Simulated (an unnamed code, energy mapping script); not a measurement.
# Spin model of EuGe3Rh from collinear orders, part 2 of 2

Wanted: the magnetic order of EuGe3Rh, its couplings and an estimate of its ordering temperature, by PBE+U (6 eV).

PBE with U = 6 eV on Eu f, ortho-atomic projectors; plane waves, U on orthogonalised atomic orbitals unless named otherwise, collinear spin, no spin–orbit coupling.

So far. Step 4 (Parallel start in cell B (10 atoms)): The run ends ferromagnetic. For each magnetic atom its energy differs from the parallel run of the first cell by -1.69 meV, an error that one common reference would have brought in. Step 5 (Compensated +− start in cell B (10 atoms)): The run ends antiferromagnetic, 2.70 meV a magnetic atom below the parallel order of its cell (energies taken at zero occupation width, not the printed F).

**6. Run 5 (parallel; cell C, 10 atoms)**

The parallel order again, as the reference for this cell.

This run holds the same structure in another cell (a 4.410 → 5.922 Å, b 4.410 → 5.922 Å, c 10.070 → 6.236 Å, γ 90.0 → 116.5°).

input.yaml reads:

```yaml
crystal:
  lattice:
    - [2.20491697, -2.20491697, -5.03500191]
    - [2.20491697, -2.20491697, 5.03500191]
    - [-4.40983394, -4.40983394, 0.0]
  atoms:
    - { symbol: Eu, position: [0.49804317, 0.50195683, 0.5], spin: 7.0 }
    - { symbol: Eu, position: [0.99804317, 0.00195683, 0.0], spin: 7.0 }
    - { symbol: Ge, position: [0.50573133, 0.99426867, 0.25] }
    - { symbol: Ge, position: [0.00573133, 0.49426867, 0.75] }
    - { symbol: Ge, position: [0.00573133, 0.49426867, 0.25] }
    - { symbol: Ge, position: [0.50573133, 0.99426867, 0.75] }
    - { symbol: Ge, position: [0.91346086, 0.08653914, 0.5] }
    - { symbol: Ge, position: [0.41346086, 0.58653914, 0.0] }
    - { symbol: Rh, position: [0.1512333, 0.8487667, 0.5] }
    - { symbol: Rh, position: [0.6512333, 0.3487667, 0.0] }
magnetization:
  spin_polarized: true
kpoints:
  mp_grid: { grid: [8, 8, 7] }
hamiltonian:
  xc: pbe
  hubbard:
    sites:
      - { species: Eu, l: f, u_eff: 6.0 }
      - { site: 0, l: f, u_eff: 6.0, starting_ns: [{ spin: up, occupation_matrix: eu1_major }, { spin: down, occupation_matrix: eu1_minor }] }
      - { site: 1, l: f, u_eff: 6.0, starting_ns: [{ spin: up, occupation_matrix: eu1_major }, { spin: down, occupation_matrix: eu1_minor }] }
    projectors: ortho-atomic
    occupation_matrices:
      eu1_major:
        matrix:
          - [0.987, 0.0, 0.0, 0.0, 0.0, 0.0, 0.0]
          - [0.0, 0.991, 0.0, 0.0, 0.0, -0.003, 0.0]
          - [0.0, 0.0, 0.991, 0.0, 0.0, 0.0, 0.003]
          - [0.0, 0.0, 0.0, 0.991, 0.0, 0.0, 0.0]
          - [0.0, 0.0, 0.0, 0.0, 0.986, 0.0, 0.0]
          - [0.0, -0.003, 0.0, 0.0, 0.0, 0.99, 0.0]
          - [0.0, 0.0, 0.003, 0.0, 0.0, 0.0, 0.99]
      eu1_minor:
        matrix:
          - [0.002, 0.0, 0.0, 0.0, 0.0, 0.0, 0.0]
          - [0.0, 0.001, 0.0, 0.0, 0.0, 0.0, 0.0]
          - [0.0, 0.0, 0.001, 0.0, 0.0, 0.0, 0.0]
          - [0.0, 0.0, 0.0, 0.002, 0.0, 0.0, 0.0]
          - [0.0, 0.0, 0.0, 0.0, 0.002, 0.0, 0.0]
          - [0.0, 0.0, 0.0, 0.0, 0.0, 0.001, 0.0]
          - [0.0, 0.0, 0.0, 0.0, 0.0, 0.0, 0.001]
scf:
  occupations: { method: fermi_dirac, width: 0.1 }
output:
  eigenvalues: true
```

Run with:

```
$ dft run input.yaml --threads 8 --pin off --max-ram 61440MiB --backend cuda --events-out ev --progress --plain --runs-dir out --max-vram 78GiB
```

Numbers of over 12 decimals in the logs are rounded to 6 here.

Log:

```text
[...]
Crystal: 10 atoms, lattice volume = 195.828 Å³
Basis set: ecut = 420 eV, 3827 PW (Γ)
Bands: 100, of which v1, the nominal top of the filled ones, is band 76 counted from 1 (75 counted from 0)
Symmetry: 8 space group operations
[...]
k-points: 84 of 448 (time reversal used)
[...]
Starting moments: Σ|m| = 14 μB on 2 of 10 sites
[...]
SCF 1 converged in 16 iterations: F = -56114.169312 eV  dr2 = 7.16e-8
[...]
SCF converged after 16 iterations
[...]
--- Specified on-site occupations, and those of the state reported ---
  electrons in the specified blocks: 13.8720 specified, 13.8751 found
[...]
--- Band table (eV; the first three rows and the last of 168) ---
[...]
Occupation matrices written to <dir>
```

Run time: 6.6 s. Hardware: 1 × NVIDIA GB200 with 8 threads of Arm Neoverse V2, shared host; peak memory 1.7 GiB.

The run ends ferromagnetic. For each magnetic atom its energy differs from the parallel run of the first cell by 0.61 meV, an error that one common reference would have brought in.

**7. Run 6 (compensated +−; cell C, 10 atoms)**

This order reverses 4 of the 4 neighbours at 4.41 Å, 4 of the 8 neighbours at 5.92 Å and 0 of the 4 neighbours at 6.24 Å, counted for an average magnetic atom.

Edit input.yaml of step 6 so:

```diff
@@ -7,3 +7,3 @@
     - { symbol: Eu, position: [0.49804317, 0.50195683, 0.5], spin: 7.0 }
-    - { symbol: Eu, position: [0.99804317, 0.00195683, 0.0], spin: 7.0 }
+    - { symbol: Eu, position: [0.99804317, 0.00195683, 0.0], spin: -7.0 }
     - { symbol: Ge, position: [0.50573133, 0.99426867, 0.25] }
@@ -26,3 +26,3 @@
       - { site: 0, l: f, u_eff: 6.0, starting_ns: [{ spin: up, occupation_matrix: eu1_major }, { spin: down, occupation_matrix: eu1_minor }] }
-      - { site: 1, l: f, u_eff: 6.0, starting_ns: [{ spin: up, occupation_matrix: eu1_major }, { spin: down, occupation_matrix: eu1_minor }] }
+      - { site: 1, l: f, u_eff: 6.0, starting_ns: [{ spin: up, occupation_matrix: eu1_minor }, { spin: down, occupation_matrix: eu1_major }] }
     projectors: ortho-atomic
```

Log:

```text
[...]
Crystal: 10 atoms, lattice volume = 195.828 Å³
Basis set: ecut = 420 eV, 3827 PW (Γ)
Bands: 100, of which v1, the nominal top of the filled ones, is band 76 counted from 1 (75 counted from 0)
Symmetry: 4 space group operations
[...]
k-points: 84 of 448 (time reversal used)
[...]
Starting moments: Σ|m| = 14 μB on 2 of 10 sites
[...]
SCF 1 converged in 16 iterations: F = -56114.173896 eV  dr2 = 7.06e-8
[...]
SCF converged after 16 iterations
[...]
--- Specified on-site occupations, and those of the state reported ---
  electrons in the specified blocks: 13.8720 specified, 13.8742 found
[...]
--- Band table (eV; the first three rows and the last of 168) ---
[...]
Occupation matrices written to <dir>
```

It took 6.9 s on 1 × NVIDIA GB200 with 8 threads; peak memory 1.7 GiB.

The run ends antiferromagnetic, 2.27 meV a magnetic atom below the parallel order of its cell (energies taken at zero occupation width, not the printed F).

**8. Order 7: parallel, cell D of 15 atoms**

The parallel order again, as the reference for this cell.

input.yaml reads:

```yaml
crystal:
  lattice:
    - [0.0, -4.40983394, 0.0]
    - [-4.40983394, 0.0, 0.0]
    - [2.20491697, 2.20491697, -15.10500573]
  atoms:
    - { symbol: Eu, position: [0.66601439, 0.66601439, 0.33202878], spin: 7.0 }
    - { symbol: Eu, position: [0.332681057, 0.332681057, 0.665362113], spin: 7.0 }
    - { symbol: Eu, position: [0.999347723, 0.999347723, 0.998695447], spin: 7.0 }
    - { symbol: Ge, position: [0.585243777, 0.085243777, 0.170487553] }
    - { symbol: Ge, position: [0.251910443, 0.751910443, 0.503820887] }
    - { symbol: Ge, position: [0.91857711, 0.41857711, 0.83715422] }
    - { symbol: Ge, position: [0.085243777, 0.585243777, 0.170487553] }
    - { symbol: Ge, position: [0.751910443, 0.251910443, 0.503820887] }
    - { symbol: Ge, position: [0.41857711, 0.91857711, 0.83715422] }
    - { symbol: Ge, position: [0.47115362, 0.47115362, 0.94230724] }
    - { symbol: Ge, position: [0.137820287, 0.137820287, 0.275640573] }
    - { symbol: Ge, position: [0.804486953, 0.804486953, 0.608973907] }
    - { symbol: Rh, position: [0.5504111, 0.5504111, 0.1008222] }
    - { symbol: Rh, position: [0.217077767, 0.217077767, 0.434155533] }
    - { symbol: Rh, position: [0.883744433, 0.883744433, 0.767488867] }
magnetization:
  spin_polarized: true
kpoints:
  mp_grid: { grid: [10, 10, 10] }
hamiltonian:
  xc: pbe
  hubbard:
    sites:
      - { species: Eu, l: f, u_eff: 6.0 }
      - { site: 0, l: f, u_eff: 6.0, starting_ns: [{ spin: up, occupation_matrix: eu1_major }, { spin: down, occupation_matrix: eu1_minor }] }
      - { site: 1, l: f, u_eff: 6.0, starting_ns: [{ spin: up, occupation_matrix: eu1_major }, { spin: down, occupation_matrix: eu1_minor }] }
      - { site: 2, l: f, u_eff: 6.0, starting_ns: [{ spin: up, occupation_matrix: eu1_major }, { spin: down, occupation_matrix: eu1_minor }] }
    projectors: ortho-atomic
    occupation_matrices:
      eu1_major:
        matrix:
          - [0.987, 0.0, 0.0, 0.0, 0.0, 0.0, 0.0]
          - [0.0, 0.991, 0.0, 0.0, 0.0, -0.003, 0.0]
          - [0.0, 0.0, 0.991, 0.0, 0.0, 0.0, 0.003]
          - [0.0, 0.0, 0.0, 0.991, 0.0, 0.0, 0.0]
          - [0.0, 0.0, 0.0, 0.0, 0.986, 0.0, 0.0]
          - [0.0, -0.003, 0.0, 0.0, 0.0, 0.99, 0.0]
          - [0.0, 0.0, 0.003, 0.0, 0.0, 0.0, 0.99]
      eu1_minor:
        matrix:
          - [0.002, 0.0, 0.0, 0.0, 0.0, 0.0, 0.0]
          - [0.0, 0.001, 0.0, 0.0, 0.0, 0.0, 0.0]
          - [0.0, 0.0, 0.001, 0.0, 0.0, 0.0, 0.0]
          - [0.0, 0.0, 0.0, 0.002, 0.0, 0.0, 0.0]
          - [0.0, 0.0, 0.0, 0.0, 0.002, 0.0, 0.0]
          - [0.0, 0.0, 0.0, 0.0, 0.0, 0.001, 0.0]
          - [0.0, 0.0, 0.0, 0.0, 0.0, 0.0, 0.001]
scf:
  occupations: { method: fermi_dirac, width: 0.1 }
output:
  eigenvalues: true
```

Log:

```text
[...]
Crystal: 15 atoms, lattice volume = 293.742 Å³
Basis set: ecut = 420 eV, 5803 PW (Γ)
Bands: 150, of which v1, the nominal top of the filled ones, is band 114 counted from 1 (113 counted from 0)
Symmetry: 24 space group operations
[...]
k-points: 102 of 1000 (time reversal used)
[...]
Starting moments: Σ|m| = 21 μB on 3 of 15 sites
[...]
SCF iter  11: F=—  HF=-84171.257341 eV  |F-HF|=—  |Δ(HF+E_count)|=   4.93e-4  Δρ=1.18e-4 (↑1.18e-4 ↓8.40e-5)  dr2=9.76e-5  dr2_m=1.52e-5  M=20.945 μB ∫|m|=21.447 μB  β_m=0.65  ethr=1.24e-7  ⟨swp⟩=2.0  Hψ=48033  notcnv=0  defer=3263
[...]
SCF 1 converged in 15 iterations: F = -84171.257362 eV  dr2 = 4.11e-8
[...]
SCF converged after 15 iterations
[...]
Occupation matrices written to <dir>
```

Wall time 11 s (1 × NVIDIA GB200 with 8 threads); peak memory 2.8 GiB; 61 s of CPU time.

The run ends ferromagnetic. For each magnetic atom its energy differs from the parallel run of the first cell by -1.27 meV, an error that one common reference would have brought in.

**9. Order 8: uncompensated ++−, cell D of 15 atoms**

This order reverses 0 of the 4 neighbours at 4.41 Å, 5.33 of the 8 neighbours at 5.92 Å and 0 of the 4 neighbours at 6.24 Å, counted for an average magnetic atom.

Edit input.yaml of step 8 so:

```diff
@@ -8,3 +8,3 @@
     - { symbol: Eu, position: [0.332681057, 0.332681057, 0.665362113], spin: 7.0 }
-    - { symbol: Eu, position: [0.999347723, 0.999347723, 0.998695447], spin: 7.0 }
+    - { symbol: Eu, position: [0.999347723, 0.999347723, 0.998695447], spin: -7.0 }
     - { symbol: Ge, position: [0.585243777, 0.085243777, 0.170487553] }
@@ -32,3 +32,3 @@
       - { site: 1, l: f, u_eff: 6.0, starting_ns: [{ spin: up, occupation_matrix: eu1_major }, { spin: down, occupation_matrix: eu1_minor }] }
-      - { site: 2, l: f, u_eff: 6.0, starting_ns: [{ spin: up, occupation_matrix: eu1_major }, { spin: down, occupation_matrix: eu1_minor }] }
+      - { site: 2, l: f, u_eff: 6.0, starting_ns: [{ spin: up, occupation_matrix: eu1_minor }, { spin: down, occupation_matrix: eu1_major }] }
     projectors: ortho-atomic
```

Log:

```text
[...]
Crystal: 15 atoms, lattice volume = 293.742 Å³
Basis set: ecut = 420 eV, 5803 PW (Γ)
Bands: 150, of which v1, the nominal top of the filled ones, is band 114 counted from 1 (113 counted from 0)
Symmetry: 8 space group operations
[...]
k-points: 102 of 1000 (time reversal used)
[...]
Starting moments: Σ|m| = 21 μB on 3 of 15 sites
[...]
SCF iter  11: F=—  HF=-84171.262842 eV  |F-HF|=—  |Δ(HF+E_count)|=   1.48e-4  Δρ=1.20e-4 (↑1.17e-4 ↓1.20e-4)  dr2=3.62e-5  dr2_m=3.21e-5  M=6.982 μB ∫|m|=21.456 μB  β_m=0.74  ethr=1.53e-7  ⟨swp⟩=2.0  Hψ=51751  notcnv=0  defer=4292
[...]
SCF 1 converged in 15 iterations: F = -84171.263354 eV  dr2 = 3.29e-8
[...]
SCF converged after 15 iterations
[...]
Occupation matrices written to <dir>
```

Wall time 10 s (1 × NVIDIA GB200 with 8 threads); peak memory 2.8 GiB.

The run ends ferrimagnetic, 2.01 meV a magnetic atom below the parallel order of its cell (energies taken at zero occupation width, not the printed F).

**10. Order 9: parallel, cell E of 15 atoms**

A new cell needs its own zero of energy.

This run holds the same structure in another cell (b 4.410 → 5.922 Å, c 15.424 → 12.319 Å, α 98.2 → 85.4°, β 98.2 → 79.7°, γ 90.0 → 68.1°).

input.yaml reads:

```yaml
crystal:
  lattice:
    - [4.40983394, 0.0, 0.0]
    - [2.20491697, -2.20491697, -5.03500191]
    - [2.20491697, 11.02458485, -5.03500191]
  atoms:
    - { symbol: Eu, position: [0.00195683, 0.996738617, 0.999347723], spin: 7.0 }
    - { symbol: Eu, position: [0.00195683, 0.663405283, 0.332681057], spin: 7.0 }
    - { symbol: Eu, position: [0.00195683, 0.33007195, 0.66601439], spin: 7.0 }
    - { symbol: Ge, position: [0.74426867, 0.59288555, 0.91857711] }
    - { symbol: Ge, position: [0.74426867, 0.259552217, 0.251910443] }
    - { symbol: Ge, position: [0.74426867, 0.926218883, 0.585243777] }
    - { symbol: Ge, position: [0.24426867, 0.426218883, 0.085243777] }
    - { symbol: Ge, position: [0.24426867, 0.09288555, 0.41857711] }
    - { symbol: Ge, position: [0.24426867, 0.759552217, 0.751910443] }
    - { symbol: Ge, position: [0.58653914, 0.022434767, 0.804486953] }
    - { symbol: Ge, position: [0.58653914, 0.689101433, 0.137820287] }
    - { symbol: Ge, position: [0.58653914, 0.3557681, 0.47115362] }
    - { symbol: Rh, position: [0.3487667, 0.418722167, 0.883744433] }
    - { symbol: Rh, position: [0.3487667, 0.085388833, 0.217077767] }
    - { symbol: Rh, position: [0.3487667, 0.7520555, 0.5504111] }
magnetization:
  spin_polarized: true
kpoints:
  mp_grid: { grid: [11, 11, 11] }
hamiltonian:
  xc: pbe
  hubbard:
    sites:
      - { species: Eu, l: f, u_eff: 6.0 }
      - { site: 0, l: f, u_eff: 6.0, starting_ns: [{ spin: up, occupation_matrix: eu1_major }, { spin: down, occupation_matrix: eu1_minor }] }
      - { site: 1, l: f, u_eff: 6.0, starting_ns: [{ spin: up, occupation_matrix: eu1_major }, { spin: down, occupation_matrix: eu1_minor }] }
      - { site: 2, l: f, u_eff: 6.0, starting_ns: [{ spin: up, occupation_matrix: eu1_major }, { spin: down, occupation_matrix: eu1_minor }] }
    projectors: ortho-atomic
    occupation_matrices:
      eu1_major:
        matrix:
          - [0.987, 0.0, 0.0, 0.0, 0.0, 0.0, 0.0]
          - [0.0, 0.991, 0.0, 0.0, 0.0, -0.003, 0.0]
          - [0.0, 0.0, 0.991, 0.0, 0.0, 0.0, 0.003]
          - [0.0, 0.0, 0.0, 0.991, 0.0, 0.0, 0.0]
          - [0.0, 0.0, 0.0, 0.0, 0.986, 0.0, 0.0]
          - [0.0, -0.003, 0.0, 0.0, 0.0, 0.99, 0.0]
          - [0.0, 0.0, 0.003, 0.0, 0.0, 0.0, 0.99]
      eu1_minor:
        matrix:
          - [0.002, 0.0, 0.0, 0.0, 0.0, 0.0, 0.0]
          - [0.0, 0.001, 0.0, 0.0, 0.0, 0.0, 0.0]
          - [0.0, 0.0, 0.001, 0.0, 0.0, 0.0, 0.0]
          - [0.0, 0.0, 0.0, 0.002, 0.0, 0.0, 0.0]
          - [0.0, 0.0, 0.0, 0.0, 0.002, 0.0, 0.0]
          - [0.0, 0.0, 0.0, 0.0, 0.0, 0.001, 0.0]
          - [0.0, 0.0, 0.0, 0.0, 0.0, 0.0, 0.001]
scf:
  occupations: { method: fermi_dirac, width: 0.1 }
output:
  eigenvalues: true
```

Log:

```text
[...]
Crystal: 15 atoms, lattice volume = 293.742 Å³
Basis set: ecut = 420 eV, 5745 PW (Γ)
Bands: 150, of which v1, the nominal top of the filled ones, is band 114 counted from 1 (113 counted from 0)
Symmetry: 6 space group operations
[...]
k-points: 366 of 1331 (time reversal used)
[...]
Starting moments: Σ|m| = 21 μB on 3 of 15 sites
[...]
SCF iter  13: F=—  HF=-84171.255113 eV  |F-HF|=—  |Δ(HF+E_count)|=   5.73e-4  Δρ=1.29e-4 (↑1.29e-4 ↓7.76e-5)  dr2=4.83e-5  dr2_m=2.30e-5  M=20.949 μB ∫|m|=21.449 μB  β_m=0.87  ethr=6.00e-9  ⟨swp⟩=2.4  Hψ=191113  notcnv=0  defer=11838
[...]
SCF 1 converged in 17 iterations: F = -84171.255116 eV  dr2 = 4.45e-8
[...]
SCF converged after 17 iterations
[...]
Occupation matrices written to <dir>
```

Elapsed: 42 s, on 1 × NVIDIA GB200 with 8 threads; peak memory 7.3 GiB.

The run ends ferromagnetic. For each magnetic atom its energy differs from the parallel run of the first cell by 0.00 meV, an error that one common reference would have brought in.

**11. Run 10 (uncompensated ++−; cell E, 15 atoms)**

This order reverses 1.33 of the 4 neighbours at 4.41 Å, 2.67 of the 8 neighbours at 5.92 Å and 2.67 of the 4 neighbours at 6.24 Å, counted for an average magnetic atom.

Edit input.yaml of step 10 so:

```diff
@@ -8,3 +8,3 @@
     - { symbol: Eu, position: [0.00195683, 0.663405283, 0.332681057], spin: 7.0 }
-    - { symbol: Eu, position: [0.00195683, 0.33007195, 0.66601439], spin: 7.0 }
+    - { symbol: Eu, position: [0.00195683, 0.33007195, 0.66601439], spin: -7.0 }
     - { symbol: Ge, position: [0.74426867, 0.59288555, 0.91857711] }
@@ -32,3 +32,3 @@
       - { site: 1, l: f, u_eff: 6.0, starting_ns: [{ spin: up, occupation_matrix: eu1_major }, { spin: down, occupation_matrix: eu1_minor }] }
-      - { site: 2, l: f, u_eff: 6.0, starting_ns: [{ spin: up, occupation_matrix: eu1_major }, { spin: down, occupation_matrix: eu1_minor }] }
+      - { site: 2, l: f, u_eff: 6.0, starting_ns: [{ spin: up, occupation_matrix: eu1_minor }, { spin: down, occupation_matrix: eu1_major }] }
     projectors: ortho-atomic
```

Log:

```text
[...]
Crystal: 15 atoms, lattice volume = 293.742 Å³
Basis set: ecut = 420 eV, 5745 PW (Γ)
Bands: 150, of which v1, the nominal top of the filled ones, is band 114 counted from 1 (113 counted from 0)
Symmetry: 2 space group operations
[...]
k-points: 366 of 1331 (time reversal used)
[...]
Starting moments: Σ|m| = 21 μB on 3 of 15 sites
[...]
SCF iter  13: F=—  HF=-84171.261882 eV  |F-HF|=—  |Δ(HF+E_count)|=   6.30e-4  Δρ=1.13e-4 (↑1.13e-4 ↓9.95e-5)  dr2=4.40e-5  dr2_m=2.34e-5  M=6.983 μB ∫|m|=21.462 μB  β_m=0.87  ethr=5.35e-9  ⟨swp⟩=2.9  Hψ=213943  notcnv=0  defer=15485
[...]
SCF 1 converged in 17 iterations: F = -84171.261885 eV  dr2 = 5.49e-8
[...]
SCF converged after 17 iterations
[...]
Occupation matrices written to <dir>
```

Run time: 37 s. Hardware: 1 × NVIDIA GB200 with 8 threads; peak memory 7.3 GiB.

The run ends ferrimagnetic, 2.33 meV a magnetic atom below the parallel order of its cell (energies taken at zero occupation width, not the printed F).

**12. The fit**

Each energy difference is a sum of couplings weighted by the pairs that the order reverses. A few near shells are fitted to the differences by least squares. Energies are those extrapolated to zero occupation width, not the free energies F.

Energies from the parallel order of the same cell:

```tsv
order	atoms	energy (meV a magnetic atom)	moments (μB)	moments kept as typed	opposed neighbours at 4.41, 5.92, 6.24 Å
parallel in cell A	10	0.00	6.90	yes	0, 0, 0
compensated +− in cell A	10	-2.51	6.90	yes	2, 4, 4
parallel in cell B	10	0.00	6.90	yes	0, 0, 0
compensated +− in cell B	10	-2.70	6.90	yes	0, 8, 0
parallel in cell C	10	0.00	6.90	yes	0, 0, 0
compensated +− in cell C	10	-2.27	6.91	yes	4, 4, 0
parallel in cell D	15	0.00	6.90	yes	0, 0, 0
uncompensated ++− in cell D	15	-2.01	6.90	yes	0, 5.33, 0
parallel in cell E	15	0.00	6.90	yes	0, 0, 0
uncompensated ++− in cell E	15	-2.33	6.90	yes	1.33, 2.67, 2.67
```

The Heisenberg fit (each pair counts twice, positive J is ferromagnetic):

```tsv
pair	distance (Å)	neighbours	J (meV)
Eu–Eu	4.41	4	-0.109
Eu–Eu	5.92	8	0.0695
Eu–Eu	6.24	4	-0.0844
Eu–Eu	8.60	16	-0.122
```

These orders cannot tell some unfitted shells from fitted ones: the value at 5.92 Å holds J(5.92) − J(8.82) and the value at 8.60 Å holds J(8.60) + 0.5 J(8.82); other unfitted shells add to the values wholly or in part. No temperature is drawn.

The script's first fit left out a shell that the energies need; these couplings were computed anew from the same energies.

Limits of this fit: the pairs at 8.82 Å are left out of the fit, though near enough to matter; the parallel runs differ by 2.3 meV between cells, so mesh or basis is not converged.

**13. Comparison**

The first set of orders, under PBEsol+U (6 eV), took 2.8 min of wall time summed over its finished orders (seed run apart), these 3 min.

```tsv
quantity	this set	first set
J at 4.41 Å, meV	-0.109	-0.0901
J at 5.92 Å, meV	0.0695	0.0646
J at 6.24 Å, meV	-0.0844	-0.0829
J at 8.60 Å, meV	-0.122	-0.119
```

The coupling that led in the first set goes from -0.119 to -0.122 meV.

**14. Summary of results**

| Quantity | Value |
| --- | --- |
| lowest order tried | compensated +− in cell B |
| largest fitted value (a combination of shells), Eu–Eu at 8.60 Å | -0.122 meV |

In words: Of the orders tried, EuGe3Rh prefers the order “compensated +− in cell B” under PBE+U (6 eV), with 0 of 4 neighbours at 4.41 Å, 8 of 8 neighbours at 5.92 Å and 0 of 4 neighbours at 6.24 Å opposed. The next opposed order lies only 0.19 meV higher, so the two are not resolved. The largest fitted value is -0.12 meV, at 8.60 Å. It is a combination of shells that these orders cannot split, so neither its size nor its sign can be laid on that pair alone. The orders also reverse pairs at 8.82 and 9.86 Å, which are not fitted, so the fitted values hold their part too. The 5 differences hold only 4 independent equations for a pair model, so the fit of 4 couplings has none to spare and its small miss tests the pair form alone. In the fitted orders moments change by up to 0.11 % against the parallel run of the same cell, so their size stays put. The pairs at 8.82 Å are nearer than the strongest fitted shell or at most 15 % farther, and these orders do not fix their coupling, so no ordering temperature is given. Every order is gapless on its mesh at this level. In a metal exchange reaches farther, and a short model of fixed moments is less apt. With a near shell that the orders cannot separate, no temperature is given. The fit is in doubt: the parallel runs differ by 2.3 meV between cells, so mesh or basis is not converged. The couplings are then rough, the small ones most of all.

[Logs and program files are shortened in this print: banners, set-up blocks, solver, clock and traceback lines can be left out without a mark of their own.]

[Logs are printed without paths, hosts, clocks, repeated set-up lines and the standing remarks that a program may print on its own settings, such as how far it seeks lower states.]

[Hosts, paths, dates, database ids (printed as entryN), source tags and the programs' standing remarks are cut or masked in the printed files.]

[Where a cell is said to come from a database of computed structures, the database is the Materials Project.]
